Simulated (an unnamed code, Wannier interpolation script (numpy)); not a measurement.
**Strain and the Hall conductivities of RuN**

How sensitive is the Hall response of RuN to the lattice?

Main program and level: unnamed code; PBE, plane waves, spinors with spin–orbit coupling; Wannier interpolation.

**1. The starting structure**

The structure is cubic, space group F-43m (No. 216). Conventional cell: a = 4.564 Å, b = 4.564 Å, c = 4.564 Å, α = 90.00°, β = 90.00°, γ = 90.00°. Nearest to Ru lie 4 N at 1.98 Å. Nearest to N lie 4 Ru at 1.98 Å. Farther neighbours and most contacts between anions are not listed.

As a file:

```cif
data_structure
_symmetry_space_group_name_H-M 'P 1'
_symmetry_Int_Tables_number 1
_cell_length_a 3.2274
_cell_length_b 3.2274
_cell_length_c 3.2274
_cell_angle_alpha 60.000
_cell_angle_beta 60.000
_cell_angle_gamma 60.000
_cell_volume 23.77
loop_
_atom_site_label
_atom_site_type_symbol
_atom_site_fract_x
_atom_site_fract_y
_atom_site_fract_z
_atom_site_occupancy
Ru1 Ru 0.00000 0.00000 0.00000 1
N2 N 0.75000 0.75000 0.75000 1
```

The cell is taken from the Materials Project. The cell comes from a database of computed structures and need not be a phase that has been made.

**2. Self-consistent run, the unnamed code**

A spin Hall current needs spin–orbit coupling here, so the states are spinors from the start. The run fixes the density and the energy scale for the windows of the Wannier step. A path through the zone is solved too, as a test for the model.

Input file input.yaml:

```yaml
crystal:
  lattice:
    - [0.0, 2.282137, 2.282137]
    - [2.282137, 0.0, 2.282137]
    - [2.282137, 2.282137, 0.0]
  atoms:
    - { symbol: Ru, position: [0.0, 0.0, 0.0] }
    - { symbol: "N", position: [0.75, 0.75, 0.75] }
kpoints:
  mp_grid: { grid: [8, 8, 8] }
  band_path:
    path:
      - [0.0, 0.0, 0.0]
      - [-0.5, -0.5, 0.0]
      - [-0.375, -0.375, 0.25]
      - [-0.375, 0.0, 0.375]
      - [0.0, 0.0, 0.0]
      - [0.0, 0.0, 0.5]
    npoints: 15
scf:
  occupations: { method: fermi_dirac, width: 0.05 }
  n_extra_bands: 9
  max_iter: 120
hamiltonian:
  xc: pbe
magnetization:
  noncollinear: true
  spin_orbit: true
output:
  write_bands: true
  eigenvalues: true
checkpoint:
  write: ck
```

Run with:

```
> dft run input.yaml --threads 2 --pin off --max-ram 5120MiB --backend cpu --events-out ev --progress --plain --runs-dir out
```

Numbers of over 12 decimals in the logs are rounded to 6 here.

Log:

```text
scf.n_extra_bands = 9 over 21 filled bands (N_el = 21.0): the run solves 30 bands
Engine: dft, aarch64-unknown-linux-gnu
Pseudopotentials: kind: paw_fr
Pseudopotential: Ru, paw_fr, valence charge 16, recommended cutoff 420 eV (normal), Ru.paw#standard-fr
Pseudopotential: N, paw_fr, valence charge 5, recommended cutoff 420 eV (normal), N.paw#standard-fr
Functional definition: PBE
[...]
k-point 0: bands = [... 17 lower, 14.5623, 14.5623, 14.5623, 17.4643, 17.4643, 20.4940, 20.4940, 20.4940, ... 5 higher]
  k-point 1: bands = [... 17 lower, 14.4789, 14.4789, 14.5325, 18.0690, 18.0690, 20.0916, 20.0916, 20.3780, ... 5 higher]
  k-point 2: bands = [... 17 lower, 14.4402, 14.4402, 14.5567, 17.9927, 17.9927, 19.9535, 20.0875, 20.0928, ... 5 higher]
  k-point 28: bands = [... 17 lower, 13.5353, 14.3060, 14.5347, 15.8322, 15.8613, 17.0197, 17.1030, 18.5087, ... 5 higher]
[key lines of the parts left out:]
SCF converged after 7 iterations
Magnetization: |M| = 0.0000 μB,  M = (+0.0000, +0.0000, +0.0000) μB
Free energy (F): -6263.742299 eV
Fermi energy:    16.183003 eV
```

Elapsed: 4.7 s, on 2 threads of Arm Neoverse V2, shared host; peak memory 0.34 GiB; 9 s of CPU time.

This step gave:

- Fermi energy: 16.18 eV

The run, held to time reversal, converged; its Fermi energy lies at 16.18 eV on this program's zero.

**3. Overlaps and projections**

The dense sums are done on a tight-binding model made from this coarse mesh. The frozen window covers the Fermi energy, where the model has to be best; the outer window reaches high to give the trial orbitals states to project on.

Trial orbitals: Ru 5s, Ru 4d, N 2s and N 2p (20 spinor functions). The windows are counted from the Fermi energy of the run before: outer to 14.9 eV above it, frozen to 3.0 eV.

input.yaml, the sections that differ from step 2:

```yaml
kpoints:
  mp_grid: { grid: [8, 8, 8] }
checkpoint:
  read: ck
output:
  wannier:
    kmesh: [5, 5, 5]
    projections:
      - { species: Ru, l: s, shell: 5 }
      - { species: Ru, l: d, shell: 4 }
      - { species: "N", l: s, shell: 2 }
      - { species: "N", l: p, shell: 2 }
    seedname: w
    disentanglement:
      window: [-0.67, 31.14]
      frozen_window: [-0.67, 19.18]
      conv_tol: 1.0e-07
      mix: 0.5
    minimise: true
    conv_tol: 1.0e-05
    max_iter: 1500
    write_tb: true
# crystal, scf, hamiltonian, magnetization: as in step 2
```

Log:

```text
[...]
Crystal: 2 atoms, lattice volume = 23.771 Å³
Basis set: ecut = 420 eV, 459 PW (Γ)
Bands: 30, of which v1, the nominal top of the filled ones, is band 21 counted from 1 (20 counted from 0)
Symmetry: 24 space group operations + 24 with time reversal
[...]
k-points: 29 of 512 (time reversal used)
Projection manifold: j_resolved (fully-relativistic pseudo-atomic orbitals)
[...]
WARN: <dir> 888 periodic images of 858 elements of H(R) lie 4.88e-4 to 1.95e-3 Å beyond their element's nearest image, near the 9.77e-4 Å window within which an element is shared among its images; whether they share it moves the interpolated H(k) by 1.5e-2 eV (Frobenius norm, root mean square over the Brillouin zone); at the model's own mesh points H(k) does not change
[key lines of the parts left out:]
SCF converged after 3 iterations
Magnetization: |M| = 0.0000 μB,  M = (+0.0000, +0.0000, +0.0000) μB
Free energy (F): -6263.742299 eV
Fermi energy:    16.182993 eV
```

Run time: 14 s. Hardware: 2 threads; peak memory 0.4 GiB; 24 s of CPU time.

Read from the output:

* gauge-invariant spread: 15.01 Å²
* total spread: 16.73 Å²
* line searches of the spread: 47
* subspace iterations: 19
* mean miss of frozen states between mesh points: 0.001233 eV

**4. Berry-phase sums**

Now the model is summed over the zone. Several meshes show the convergence; the finer ones use the symmetry of the state to skip equivalent points.

A script picks the subspace from the projections, lowers the spread by a short descent, and takes spin and orbital operators from the orthonormalised projections. Pairs of states closer than 0.02 eV are damped in the spin and orbital sums (the key broadening serves the optics alone). Meshes are rounded to multiples of the Wannier mesh, and the results are averaged over the point group, which imposes its zeros and equalities. The tops of the windows are set anew from the energies on the Wannier mesh. 

Input file berry.in:

```
seed = w
model = projections
fermi_energy = 16.18300
temperature = 100
threads = 2
electrons = 13
meshes = 35 35 35  80 80 80  120 120 120
reduce_mesh = true
outer_window = -0.67 30.41
frozen_window = -0.67 19.18
subspace_iterations = 15
spread_steps = 150
start = atomic
broadening = 0.1
plane = -0.0 -0.5 -0.5  0 1 0  0 0 1
plane_points = 61
node_window = 0.2
node_mesh = 14
bands_file = bands.tsv
path = 0 0 0  -0.5 -0.5 0  -0.375 -0.375 0.25  -0.375 0 0.375  0 0 0  0 0 0.5
check_window = 1.5
```

Run with:

```
> python berry.py berry.in
```

Log:

```text
Wannier interpolation of Berry-phase quantities

 bands 34, functions 20, k-points 125 (5 5 5), neighbours 8
 states in the outer window: 20 to 25; frozen: 12 to 18
 subspace: Omega_I = 17.7606 A^2 after 15 iterations; least singular value of the projections 2.68e-01; spread descent 19 steps; share on the trial orbitals 0.9903
 total spread 22.3244 A^2
   n      centre (A)                     spread (A^2)
   1    0.0000    0.0000    0.0000     3.3006
   2    0.0000    0.0000    0.0000     3.3006
   3    0.0000    0.0000    0.0000     0.8786
   4    0.0000    0.0000    0.0000     0.8786
   5    0.0000    0.0000    0.0000     0.9325
   6    0.0000    0.0000    0.0000     0.9325
[...]
sums are averaged over 48 operations of the point group (24 with time reversal)
 Fermi level of the model for 13 electrons at 100 K: 16.1618 eV (-21 meV from the typed one)

 bands on the path within 1.5 eV of the Fermi level: miss against the run's own, r.m.s. 8.1 meV, largest 20 meV (635 levels)
 model ready after 8 s

 anomalous Hall conductivity at the Fermi level (S/cm)
   mesh            T = 0: yz          zx          xy    |  T: yz          zx          xy       seconds   points summed
   35   35   35          0.0         0.0         0.0  |         0.0         0.0         0.0      15.0     42875
   80   80   80          0.0         0.0         0.0  |         0.0         0.0         0.0       6.2     18125
  120  120  120          0.0         0.0         0.0  |         0.0         0.0         0.0      24.2     51625
 mesh 35 35 35: spin Hall z:xy x:yz y:zx     -29.8     -29.8     -29.8; orbital    1929.7    1929.7    1929.7; Nernst   0.000   0.000   0.000
 mesh 80 80 80: spin Hall z:xy x:yz y:zx     -42.3     -42.3     -42.3; orbital    1931.5    1931.5    1931.5; Nernst   0.000   0.000   0.000
 mesh 120 120 120: spin Hall z:xy x:yz y:zx     -32.1     -32.1     -32.1; orbital    1930.6    1930.6    1930.6; Nernst   0.000   0.000   0.000
 largest part removed by the averaging on the shifted mesh 35 35 35 (noise of model and mesh): ahc 86, shc 47, ohc 6

 at the Fermi level, T = 100 K: states below 13.000, density of states 1.250 /eV a cell
[...]
plasma energies xx yy zz (eV):    5.707    5.707    5.707
[...]
spin Hall conductivity ((hbar/e) S/cm); rows current, columns field
   x         0.0        0.0        0.0
             0.0        0.0      -32.1
             0.0       32.1        0.0
   y         0.0        0.0       32.1
             0.0        0.0        0.0
           -32.1        0.0        0.0
   z         0.0      -32.1        0.0
            32.1        0.0        0.0
             0.0        0.0        0.0
 orbital (atom-centred) Hall conductivity ((hbar/e) S/cm); rows current, columns field
   x         0.0        0.0        0.0
             0.0        0.0     1930.6
             0.0    -1930.6        0.0
   y         0.0        0.0    -1930.6
             0.0        0.0        0.0
          1930.6        0.0        0.0
   z         0.0     1930.6        0.0
         -1930.6        0.0        0.0
             0.0        0.0        0.0
[...]
curvature map on 61 x 61 points: largest |Omega| x y z (A^2)        0.3        9.3        9.3

 touching points of neighbouring bands within 0.2 eV: 29 found (4 s; the search isn't exhaustive)
    k (fractional)              lower band  E-EF (eV)  Chern number
  -0.1311  -0.1311   0.2967       13      -0.066 line or unresolved
   0.4345   0.4345   0.2851       13      -0.106 line or unresolved
  -0.3867   0.0002   0.0000       13       0.059 line or unresolved
   0.0002  -0.3867   0.0000       13       0.059 line or unresolved
   0.1567   0.1567  -0.2808       13      -0.126 line or unresolved
  -0.1102  -0.4210   0.0000       13      -0.031 line or unresolved
  -0.4210  -0.1102   0.0000       13      -0.031 line or unresolved
   0.1573   0.4378   0.0000       13      -0.127 line or unresolved
   0.4378   0.1573   0.0000       13      -0.127 line or unresolved
   0.0799   0.0799  -0.3322       13       0.005 line or unresolved
  -0.1708   0.2473  -0.4181       13      -0.141 line or unresolved
   0.2473  -0.1708  -0.4181       13      -0.141 line or unresolved
  -0.4231   0.2427  -0.1805       13      -0.164 line or unresolved
   0.2427  -0.4231  -0.1805       13      -0.164 line or unresolved
  -0.4232  -0.1804   0.2428       13      -0.165 line or unresolved
  -0.1804  -0.4232   0.2428       13      -0.165 line or unresolved
  -0.2473   0.3345  -0.4181       13      -0.141 line or unresolved
   0.3345  -0.2473  -0.4181       13      -0.141 line or unresolved
  -0.4231  -0.2427   0.3342       13      -0.164 line or unresolved
  -0.2427  -0.4231   0.3342       13      -0.164 line or unresolved
   0.3339  -0.4232  -0.2428       13      -0.165 line or unresolved
  -0.4232   0.3339  -0.2428       13      -0.165 line or unresolved
  -0.3492  -0.3492   0.3359       13       0.196 line or unresolved
  -0.3345   0.2473   0.4181       13      -0.141 line or unresolved
   0.2473  -0.3345   0.4181       13      -0.141 line or unresolved
   0.2427   0.4231  -0.3342       13      -0.164 line or unresolved
   0.4231   0.2427  -0.3342       13      -0.164 line or unresolved
  -0.3339   0.4232   0.2428       13      -0.165 line or unresolved
   0.4232  -0.3339   0.2428       13      -0.165 line or unresolved

 done after 60 s
```

It took 60 s on 2 threads; peak memory 0.25 GiB.

Counting electrons on the dense mesh moves the Fermi energy by -21 meV from the typed one; the mesh and smearing of the self-consistent run and the miss of the model all enter. All sums of the script use the moved value.

The model follows the run's bands within 1.5 eV of the Fermi energy to 8.1 meV r.m.s. and 20 meV at worst, inside the 50 and 400 meV that were set as limits.

On the meshes from coarse to fine the spin Hall component z:xy at 100 K reads -30, -42 and -32 (hbar/e) S/cm. The last step changes it by about 32 %, so the sum is not converged.

T = 100 K, mesh [120, 120, 120]. The spin Hall conductivity, z:xy = x:yz = y:zx by shift of the Fermi energy, zero at the neutral filling:

```
shift of the Fermi energy (eV)  spin Hall conductivity, z:xy = x:yz = y:zx ((hbar/e) S/cm)
                         -1.50                                                        -796
                         -1.35                                                        -897
                         -1.20                                                        -609
                         -1.05                                                       -65.9
                         -0.95                                                       -95.8
                         -0.80                                                       -82.8
                         -0.65                                                       -36.6
                         -0.50                                                        17.8
                         -0.35                                                         360
                         -0.20                                                         210
                         -0.05                                                        14.8
                          0.00                                                       -32.1
                          0.05                                                       -71.9
                          0.20                                                        -185
                          0.35                                                        -183
                          0.50                                                        -174
                          0.65                                                       -58.7
                          0.80                                                        92.7
                          0.95                                                         332
                          1.05                                                         421
                          1.20                                                         564
                          1.35                                                         702
                          1.50                                                         699
```

**5. Self-consistent run, the unnamed code**

The cell is changed (volume strain -0.030, counted from the unstrained cell), and the chain is run anew.

The cell differs from the one that the last finished run ended in (a 3.227 → 3.195 Å, b 3.227 → 3.195 Å, c 3.227 → 3.195 Å).

input.yaml, the sections that differ from step 3:

```yaml
crystal:
  lattice:
    - [0.0, 2.25908353, 2.25908353]
    - [2.25908353, 0.0, 2.25908353]
    - [2.25908353, 2.25908353, 0.0]
  atoms:
    - { symbol: Ru, position: [0.0, 0.0, 0.0] }
    - { symbol: "N", position: [0.75, 0.75, 0.75] }
kpoints:
  mp_grid: { grid: [8, 8, 8] }
  band_path:
    path:
      - [0.0, 0.0, 0.0]
      - [-0.5, -0.5, 0.0]
      - [-0.375, -0.375, 0.25]
      - [-0.375, 0.0, 0.375]
      - [0.0, 0.0, 0.0]
      - [0.0, 0.0, 0.5]
    npoints: 15
output:
  write_bands: true
  eigenvalues: true
checkpoint:
  write: ck
# scf, hamiltonian, magnetization: as in step 3
```

Run with:

```
> dft run input.yaml --threads 2 --pin off --max-ram 5120MiB --backend cpu --events-out ev --progress --plain --runs-dir out
```

Log:

```text
[...]
Crystal: 2 atoms, lattice volume = 23.058 Å³
Basis set: ecut = 420 eV, 459 PW (Γ)
Bands: 30, of which v1, the nominal top of the filled ones, is band 21 counted from 1 (20 counted from 0)
Symmetry: 24 space group operations + 24 with time reversal
[...]
k-points: 29 of 512 (time reversal used)
Projection manifold: j_resolved (fully-relativistic pseudo-atomic orbitals)
[...]
k-point 0: bands = [... 17 lower, 15.1700, 15.1700, 15.1700, 18.1572, 18.1572, 21.3214, 21.3214, 21.3214, ... 5 higher]
  k-point 1: bands = [... 17 lower, 15.0812, 15.0812, 15.1351, 18.7762, 18.7762, 20.9105, 20.9105, 21.2124, ... 5 higher]
  k-point 2: bands = [... 17 lower, 15.0404, 15.0404, 15.1572, 18.7275, 18.7275, 20.7829, 20.9191, 20.9212, ... 5 higher]
  k-point 28: bands = [... 17 lower, 14.0923, 14.9136, 15.1416, 16.5142, 16.5412, 17.7777, 17.8593, 19.3040, ... 5 higher]
[key lines of the parts left out:]
SCF converged after 7 iterations
Magnetization: |M| = 0.0000 μB,  M = (+0.0000, +0.0000, +0.0000) μB
Free energy (F): -6263.737727 eV
Fermi energy:    16.863388 eV
```

Run time: 4.8 s. Hardware: 2 threads; peak memory 0.34 GiB.

This step gave:

```
Fermi energy : 16.86 eV
```

The run, held to time reversal, converged; its Fermi energy lies at 16.86 eV on this program's zero.

**6. The Wannier set**

The Wannier step is made anew for this run.

Trial orbitals: Ru 5s, Ru 4d, N 2s and N 2p (20 spinor functions). The windows are counted from the Fermi energy of the run before: outer to 15.2 eV above it, frozen to 3.0 eV.

input.yaml, the sections that differ from step 5:

```yaml
kpoints:
  mp_grid: { grid: [8, 8, 8] }
checkpoint:
  read: ck
output:
  wannier:
    kmesh: [5, 5, 5]
    projections:
      - { species: Ru, l: s, shell: 5 }
      - { species: Ru, l: d, shell: 4 }
      - { species: "N", l: s, shell: 2 }
      - { species: "N", l: p, shell: 2 }
    seedname: w
    disentanglement: { window: [-0.22, 32.04], frozen_window: [-0.22, 19.86] }
# crystal, scf, hamiltonian, magnetization: as in step 5
```

Log:

```text
[...]
Crystal: 2 atoms, lattice volume = 23.058 Å³
Basis set: ecut = 420 eV, 459 PW (Γ)
Bands: 30, of which v1, the nominal top of the filled ones, is band 21 counted from 1 (20 counted from 0)
Symmetry: 24 space group operations + 24 with time reversal
[...]
k-points: 29 of 512 (time reversal used)
Projection manifold: j_resolved (fully-relativistic pseudo-atomic orbitals)
[...]
k-point 0: bands = [... 17 lower, 15.1700, 15.1700, 15.1700, 18.1573, 18.1573, 21.3214, 21.3214, 21.3214, ... 5 higher]
  k-point 1: bands = [... 17 lower, 15.0812, 15.0812, 15.1350, 18.7762, 18.7762, 20.9105, 20.9105, 21.2124, ... 5 higher]
  k-point 2: bands = [... 17 lower, 15.0403, 15.0403, 15.1571, 18.7276, 18.7276, 20.7829, 20.9192, 20.9212, ... 5 higher]
  k-point 28: bands = [... 17 lower, 14.0923, 14.9136, 15.1416, 16.5142, 16.5412, 17.7776, 17.8592, 19.3040, ... 5 higher]
[key lines of the parts left out:]
SCF converged after 3 iterations
Magnetization: |M| = 0.0000 μB,  M = (+0.0000, +0.0000, +0.0000) μB
Free energy (F): -6263.737728 eV
Fermi energy:    16.863378 eV
```

Elapsed: 5.1 s, on 2 threads; peak memory 0.4 GiB.

The run wrote the overlaps, projections and energies for the next step.

(Continued in part 2 of 2.)

[Logs and program files are shortened in this print: banners, set-up blocks, solver, clock and traceback lines can be left out without a mark of their own.]

[Logs are printed without paths, hosts, clocks, repeated set-up lines and the standing remarks that a program may print on its own settings, such as how far it seeks lower states.]

[Hosts, paths, dates, database ids (printed as entryN), source tags and the programs' standing remarks are cut or masked in the printed files.]

[Where a cell is said to come from a database of computed structures, the database is the Materials Project.]

[Lattice constants of own cells that a recipe calls measured were typed without a cited source.]
